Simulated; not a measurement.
# ZnS (F-43m):Ta_Zn, thermodynamic levels from a 54-atom cell

Wanted: the transition levels of a substitutional impurity in ZnS (F-43m), from a cell of 54 host atoms with 1 Zn taken out and 1 Ta put in.

Calculated with an electronic-structure code; place-levels on r2SCAN runs: charge-transition levels and formation energies with image-charge correction and potential alignment at the atomic sites; PAW set soft_1.

The experiments to compare with:

For ZnS, zincblende (literature value, sample not described, 19 K), “Electronic, vibrational, and thermodynamic properties of ZnS (zincblende and rocksalt structure)” (2009, arxiv:0911.5022) quotes earlier work: band gap (direct gap E0 at Gamma) 3.85 eV [literature value at 19 K; includes electron-phonon renormalization, which the paper puts …].

## 1. Starting point

The cell holds 54 atoms: 26 Zn, 27 S and 1 Ta. Its edges and angles: a = 11.435 Å, b = 11.435 Å, c = 11.435 Å, α = 60.0°, β = 60.0°, γ = 60.0°. It derives from ZnS (space group F-43m). Nearest the centre at fractional (0.667, 0.333, 0.667): Ta47 at 0.00 Å, S22 at 2.33 Å, S40 at 2.33 Å, S24 at 2.33 Å, S28 at 2.33 Å, Zn43 at 3.81 Å, Zn35 at 3.81 Å, Zn11 at 3.81 Å.

Structure file:

```xyz
54
Lattice="0.0000 8.0855 8.0855 8.0855 0.0000 8.0855 8.0855 8.0855 0.0000" Properties=species:S:1:pos:R:3 pbc="T T T"
Zn    0.0000    0.0000    0.0000
S     4.0427    4.0427    4.0427
Zn    2.6952    2.6952    0.0000
S     6.7379    6.7379    4.0427
Zn    5.3903    5.3903    0.0000
S     9.4331    9.4331    4.0427
Zn    2.6952    0.0000    2.6952
S     6.7379    4.0427    6.7379
Zn    5.3903    2.6952    2.6952
S     9.4331    6.7379    6.7379
Zn    8.0855    5.3903    2.6952
S    12.1282    9.4331    6.7379
Zn    5.3903    0.0000    5.3903
S     9.4331    4.0427    9.4331
Zn    8.0855    2.6952    5.3903
S    12.1282    6.7379    9.4331
Zn   10.7806    5.3903    5.3903
S    14.8234    9.4331    9.4331
Zn    0.0000    2.6952    2.6952
S     4.0427    6.7379    6.7379
Zn    2.6952    5.3903    2.6952
S     6.7379    9.4331    6.7379
Zn    5.3903    8.0855    2.6952
S     9.4331   12.1282    6.7379
Zn    2.6952    2.6952    5.3903
S     6.7379    6.7379    9.4331
Zn    5.3903    5.3903    5.3903
S     9.4331    9.4331    9.4331
Zn    8.0855    8.0855    5.3903
S    12.1282   12.1282    9.4331
Zn    5.3903    2.6952    8.0855
S     9.4331    6.7379   12.1282
Zn    8.0855    5.3903    8.0855
S    12.1282    9.4331   12.1282
Zn   10.7806    8.0855    8.0855
S    14.8234   12.1282   12.1282
Zn    0.0000    5.3903    5.3903
S     4.0427    9.4331    9.4331
Zn    2.6952    8.0855    5.3903
S     6.7379   12.1282    9.4331
Zn    5.3903   10.7806    5.3903
S     9.4331   14.8234    9.4331
Zn    2.6952    5.3903    8.0855
S     6.7379    9.4331   12.1282
Zn    5.3903    8.0855    8.0855
S     9.4331   12.1282   12.1282
Ta    8.0855   10.7806    8.0855
S    12.1282   14.8234   12.1282
Zn    5.3903    5.3903   10.7806
S     9.4331    9.4331   14.8234
Zn    8.0855    8.0855   10.7806
S    12.1282   12.1282   14.8234
Zn   10.7806   10.7806   10.7806
S    14.8234   14.8234   14.8234
```

The host's dielectric constants go in as inputs: 6.09 for the electrons alone, 9.21 with the ions, computed on the host (DFPT, PBEsol, on the r2SCAN cell), and a cell off the functional's own equilibrium shifts the ionic part.

The cell's shortest repeat is 11.4 Å.

## 2. What was run first

A transition level is the Fermi level at which two charge states cost the same, so each charge needs its own total energy, at its own relaxed structure.

Each atom starts 0.05 Å or so off its site in a random direction: a symmetric start keeps its symmetry, and would miss off-centre moves and Jahn–Teller distortions. Forces are taken at one point at (¼, ¼, ¼). The cell holds 1 electron more than the neutral one, with a uniform background that keeps it neutral on the whole.

The sampling was tested on the host first: at the k-points planned (1x1x1 shifted 0.25 0.25 0.25) its energy lies 0.049 eV an atom from the dense-mesh value, so the final energies take a denser sampling.

One state's input; the others differ in charge, spin, start and seed, and in occupations where the table says so.

Input file qm1.relax/input.yaml:

```yaml
crystal:
  lattice:
    - [0.0, 2.69516123, 2.69516123]
    - [2.69516123, 0.0, 2.69516123]
    - [2.69516123, 2.69516123, 0.0]
  atoms:
    - { symbol: Zn, position: [0.0, 0.0, 0.0] }
    - { symbol: S, position: [0.75, 0.75, 0.75] }
  supercell: [3, 3, 3]
  defects: [{ substitution: { at: 46, symbol: Ta } }]
total_charge: -1
basis:
  ecutwfc: 500
  xc_grid: 2
hamiltonian:
  xc: r2scan
  pseudopotentials: { kind: paw, paw: { folder: soft_1 } }
kpoints:
  mp_grid: { grid: [1, 1, 1], shift: [0.25, 0.25, 0.25] }
scf:
  occupations: { method: fixed }
  max_iter: 80
output:
  forces: true
  charged_corrections: { epsilon: 6.09, static_epsilon: 9.21 }
relax:
  f_tol: 0.02
  max_steps: 80
  random_displacement: { amplitude: 0.05, seed: 7975 }
checkpoint:
  write: "../qm1.relax.run"
  compress: false
  write_wavefunctions: true
  write_every: 100000
```

Launch:

```bash
> dft run input.yaml --threads 8 --pin off --max-ram 15073MiB --backend cpu --events-out ev --progress --plain --runs-dir out
```

The relaxed structure is kept and the sampling changed to a 2×2×2 shifted mesh.

The run of this state that the levels use, under r2SCAN:

Input file qm1.point/input.yaml:

```yaml
crystal:
  checkpoint: "../qm1.relax.run"
  host: checkpoint
total_charge: -1
basis:
  ecutwfc: 500
  xc_grid: 2
hamiltonian:
  xc: r2scan
  pseudopotentials: { kind: paw, paw: { folder: soft_1 } }
kpoints:
  mp_grid: { grid: [2, 2, 2], shift: [0.5, 0.5, 0.5] }
scf:
  occupations: { method: fermi_dirac, width: 0.01 }
  max_iter: 80
output:
  forces: true
  eigenvalues: true
  charged_corrections:
    epsilon: 6.09
    static_epsilon: 9.21
    defect_position: [0.666667, 0.333333, 0.666667]
  eigenstates: { localisation: true }
  populations: true
  band_densities: [{ bands: [v1, v1] }, { bands: [c1, c1] }]
  write_density: true
  write_potential: true
  volumetric_format: npy
checkpoint:
  read: "../qm1.relax.run"
  write: "../qm1.point.run"
  compress: false
  write_wavefunctions: false
  write_every: 100000
```

Relaxations under r2SCAN at one point at (¼, ¼, ¼); times on 8 threads of Intel Xeon Platinum 8259CL at 2.50GHz (Skylake/Cascade Lake), shared host:

| charge | moment (μB) | occupations | outcome | steps | largest displacement against the far atoms (Å) | time |
| --- | --- | --- | --- | --- | --- | --- |
| −1 | 0 | fixed | converged | 6 | 0.09 | 2.9 min |
| 0 | 1 | fixed | converged | 6 | 0.07 | 6.6 min |
| +1 | 0 | fixed | converged | 7 | 0.07 | 6.5 min |
| +2 | 1 | fixed | converged | 13 | 0.13 | 11 min |
| −1 | 2 | fixed | converged | 10 | 0.71 | 8.4 min |
| +1 | 2 | fixed | converged | 4 | 0.06 | 3 min |

Single points under r2SCAN at a 2×2×2 shifted mesh; times on 8 threads of Intel Xeon Platinum 8259CL at 2.50GHz (Skylake/Cascade Lake), shared host:

| charge | moment (μB) | occupations | outcome | time |
| --- | --- | --- | --- | --- |
| −1 | 0 | fermi-dirac | converged | 2.4 min |
| 0 | 1 | fermi-dirac | converged | 5.1 min |
| +1 | 0 | fermi-dirac | converged | 2.7 min |
| +2 | 1 | fermi-dirac | converged | 5 min |
| −1 | 2 | fermi-dirac | converged | 3.8 min |
| +1 | 2 | fermi-dirac | converged | 4.8 min |

Distances (Å) from Ta47 to the nearest atoms after relaxation with r2SCAN:

```csv
charge,moment (μB),1.,2.,3.,4.,5.,6.
−1,0,S 2.35,S 2.35,S 2.35,S 2.38,Zn 3.80,Zn 3.80
−1,2,S 2.28,S 2.53,S 2.53,S 2.53,Zn 3.31,Zn 3.31
0,1,S 2.38,S 2.38,S 2.38,S 2.40,Zn 3.82,Zn 3.82
+1,0,S 2.36,S 2.36,S 2.36,S 2.36,Zn 3.85,Zn 3.85
+1,2,S 2.38,S 2.38,S 2.38,S 2.39,Zn 3.84,Zn 3.85
+2,1,S 2.34,S 2.34,S 2.34,S 2.34,Zn 3.86,Zn 3.86
```

## 3. Levels against the band edges, r2SCAN

A charged cell interacts with its images and the background, and its potential has another zero than the host's. place-levels removes the first by a point-charge model, screened by the static dielectric constant since the ions have relaxed around the charge, and the second by comparing potentials at atoms far from the defect.

The host is a run of the defect-free crystal in the same cutoffs, grids and k-points, so that basis and sampling errors cancel in part in the differences. The host is run in a cell of 2 atoms on a matching mesh. Its band edges are searched through the zone by a band path, so the gap is smaller than, or equal to, that on the mesh. Chemical potentials are energies per atom of Zn (hcp) and Ta (bcc), run with the same functional and cutoff.

Input file levels.point.yaml:

```yaml
host:
  run: host.point.run
states: [qm1.point.run, q0_M1.point.run, qp1.point.run, qp2_M1.point.run, qm1_M2.point.run, qp1_M2.point.run]
geometry_from:
  qm1.point.run: qm1.relax.run
  q0_M1.point.run: q0_M1.relax.run
  qp1.point.run: qp1.relax.run
  qp2_M1.point.run: qp2_M1.relax.run
  qm1_M2.point.run: qm1_M2.relax.run
  qp1_M2.point.run: qp1_M2.relax.run
  host.point.run: host.relax.run
chemical_potentials:
  Zn:
    energy: -3325.676395
    dataset: "<sha256 of the dataset>"
  Ta:
    energy: -9945.170238
    dataset: "<sha256 of the dataset>"
epsilon: 6.09
static_epsilon: 9.21
vertical:
  - { from: qm1.point.run, to: qm1.point_neutral.run }
  - { from: qp1.point.run, to: qp1.point_neutral.run }
  - { from: qp2_M1.point.run, to: qp2_M1.point_neutral.run }
  - { from: qm1_M2.point.run, to: qm1_M2.point_neutral.run }
  - { from: qp1_M2.point.run, to: qp1_M2.point_neutral.run }
```

Launch:

```bash
> dft place-levels levels.point.yaml -- --threads 8 --pin off --max-ram 15073MiB
```

Numbers of over 12 decimals in the logs are rounded to 6 here.

The log of the run:

```text
[... repeated set-up lines and file paths are left out, and long positions are rounded to six places ...]
(+2/+1) 0.859 eV above the valence edge, 1.837 eV under the conduction edge
(+1/0) 2.800 eV above the valence edge, in the conduction band
(0/-1) 3.116 eV above the valence edge, in the conduction band
formation energy of charge +2: -0.039 eV with the Fermi level at the valence edge
formation energy of charge +1: +0.820 eV with the Fermi level at the valence edge
formation energy of charge 0: +3.620 eV with the Fermi level at the valence edge
formation energy of charge -1: +6.736 eV with the Fermi level at the valence edge
vertical -1 to 0: no energy, since no alignment is typed
  the change from vertical[0].from (qm1.point.run) to vertical[0].to (qm1.point_neutral.run): by its spins about the atoms it stands at 0.661 0.323 0.659, with an rms radius of about 1.8 Å (1.1 1.0 1.1 Å across the planes of the cell's vectors); [...]
vertical +1 to 0: no energy, since no alignment is typed
  the change from vertical[1].from (qp1.point.run) to vertical[1].to (qp1.point_neutral.run): by its potential at epsilon 6.09 it stands at 0.641 0.300 0.634, with an rms radius of about 2.5 Å (1.5 1.4 1.4 Å across the planes of the cell's vectors); [...]
vertical +2 to 0: no energy, since no alignment is typed
  the change from vertical[2].from (qp2_M1.point.run) to vertical[2].to (qp2_M1.point_neutral.run): by its potential at epsilon 6.09 it stands at 0.637 0.307 0.637, with an rms radius of about 2.2 Å (1.3 1.3 1.2 Å across the planes of the cell's vectors); [...]
vertical -1 to 0: no energy, since no alignment is typed
  the change from vertical[3].from (qm1_M2.point.run) to vertical[3].to (qm1_M2.point_neutral.run): by its potential at epsilon 6.09 it stands at 0.625 0.288 0.627, with an rms radius of about 2.2 Å (1.3 1.1 1.3 Å across the planes of the cell's vectors); [...]
vertical +1 to 0: no energy, since no alignment is typed
  the change from vertical[4].from (qp1_M2.point.run) to vertical[4].to (qp1_M2.point_neutral.run): by its potential at epsilon 6.09 it stands at 0.635 0.302 0.646, with an rms radius of about 2.6 Å (1.5 1.5 1.6 Å across the planes of the cell's vectors); [...]
  edges by r2scan, gap 2.696 eV; the host is sampled to repeats of 22.87 Å
  the defect's cells are sampled to repeats of 22.87 Å, like sampling
  charge +2: -120933.9235 eV with its correction of +1.134 eV, at epsilon 9.21, aligned at sites: +0.1235 eV, mean over 19 atomic sites at or beyond 5.72 Å from the defect at [0.6667, 0.3333, 0.6667], with +0.000000 for the charge's moments and without [...]
  charge +1: -120927.4729 eV with its correction of +0.378 eV, at epsilon 9.21, aligned at sites: +0.1567 eV, mean over 19 atomic sites at or beyond 5.72 Å from the defect at [0.6667, 0.3333, 0.6667], with +0.000000 for the charge's moments and without [...]
  charge 0: +0.000 eV for its dipole among its images, +0.000 omitted
  charge -1: -120910.3732 eV with its correction of -0.012 eV, at epsilon 9.21, aligned at sites: +0.2336 eV, mean over 19 atomic sites at or beyond 5.72 Å from the defect at [0.6667, 0.3333, 0.6667], with -0.000014 for the charge's moments and without [...]
  charge +1: states[2] (qp1.point.run) stands 0.741 eV higher, with a moment of 0.00 μB against 2.00
  states[2] (qp1.point.run): levels filled in part (TS 0.012 eV): its energy is of no whole electron's
  charge -1: states[0] (qm1.point.run) stands 0.309 eV higher, with a moment of 0.00 μB against 2.00
  states[0] (qm1.point.run): levels filled in part (TS 0.011 eV): its energy is of no whole electron's
  of states[3] (qp2_M1.point.run): it parts from the run that its charge is read beside by 2 carriers, of which the mean alone is read, by its potential at epsilon 6.09, taken for that of held ions (one typed too small widens it): that is narrow, but one of [...]
  of states[5] (qp1_M2.point.run): its alignment with the host at atomic sites is doubtful: the mean over the far sites moves by -0.0628 eV from their farther parts to their nearer, more than 0.05 eV. [...]
  of states[1] (q0_M1.point.run): stability_check_not_made
  of states[4] (qm1_M2.point.run): its alignment with the host at atomic sites is doubtful: the mean over the far sites moves by +0.0791 eV from their farther parts to their nearer, more than 0.05 eV. [...]
  of states[2] (qp1.point.run): its alignment with the host at atomic sites is doubtful: the mean over the far sites moves by -0.0797 eV from their farther parts to their nearer, more than 0.05 eV. [...]
  of states[0] (qm1.point.run): the host's ions (past the first shell or, of a walk that freed a part, those that it held) aren't shown at rest: they stand up to 0.046 Å off their sites, 0.21 of a continuum's relaxation, the totals under the two constants [...]
  vertical[0].from (qm1.point.run): levels filled in part (TS 0.011 eV): its energy is of no whole electron's
  vertical[0].to (qm1.point_neutral.run): levels filled in part (TS 0.002 eV): its energy is of no whole electron's
  of vertical[0].to (qm1.point_neutral.run): stability_check_not_made
  vertical[1].from (qp1.point.run): levels filled in part (TS 0.012 eV): its energy is of no whole electron's
  of vertical[1].to (qp1.point_neutral.run): its moments are held at its close (magnetization.spin_locking), by a field of 0.003 eV a Bohr magneton, and its energy and levels are of the state that this holds: a run that lets them go can end lower; [...]
  of vertical[2].from (qp2_M1.point.run): stability_check_not_made; [...]
  of vertical[2].to (qp2_M1.point_neutral.run): it set out from the moments of a save, which an earlier run chose (saved_moments_taken); [...]
  of vertical[3].from (qm1_M2.point.run): stability_check_not_made
  of vertical[3].to (qm1_M2.point_neutral.run): it set out from the moments of a save, which an earlier run chose (saved_moments_taken); stability_check_not_made
  of vertical[4].from (qp1_M2.point.run): stability_check_not_made
  of vertical[4].to (qp1_M2.point_neutral.run): it set out from the moments of a save, which an earlier run chose (saved_moments_taken); [...]
```

Elapsed: 1.2 s, on 8 threads of Intel Xeon Platinum 8259CL at 2.50GHz (Skylake/Cascade Lake), shared host.

(Continued in part 2 of 2.)

[Logs are printed without paths, hosts, clocks, repeated set-up lines and the standing remarks that a program may print on its own settings, such as how far it seeks lower states.]

[Hosts, paths, dates, database ids (printed as entryN), source tags and the programs' standing remarks are cut or masked in the printed files.]

[Where a table of states has a column of steps, it counts the stored structures, which are thinned; the runs took as many ionic steps or more.]

[A defect's name tells the site on which it was built; relaxed atoms can leave that site.]

[For some hosts the program warned that the k-mesh of the response run may be too coarse for force constants and the static dielectric constant; such warnings are not shown here.]
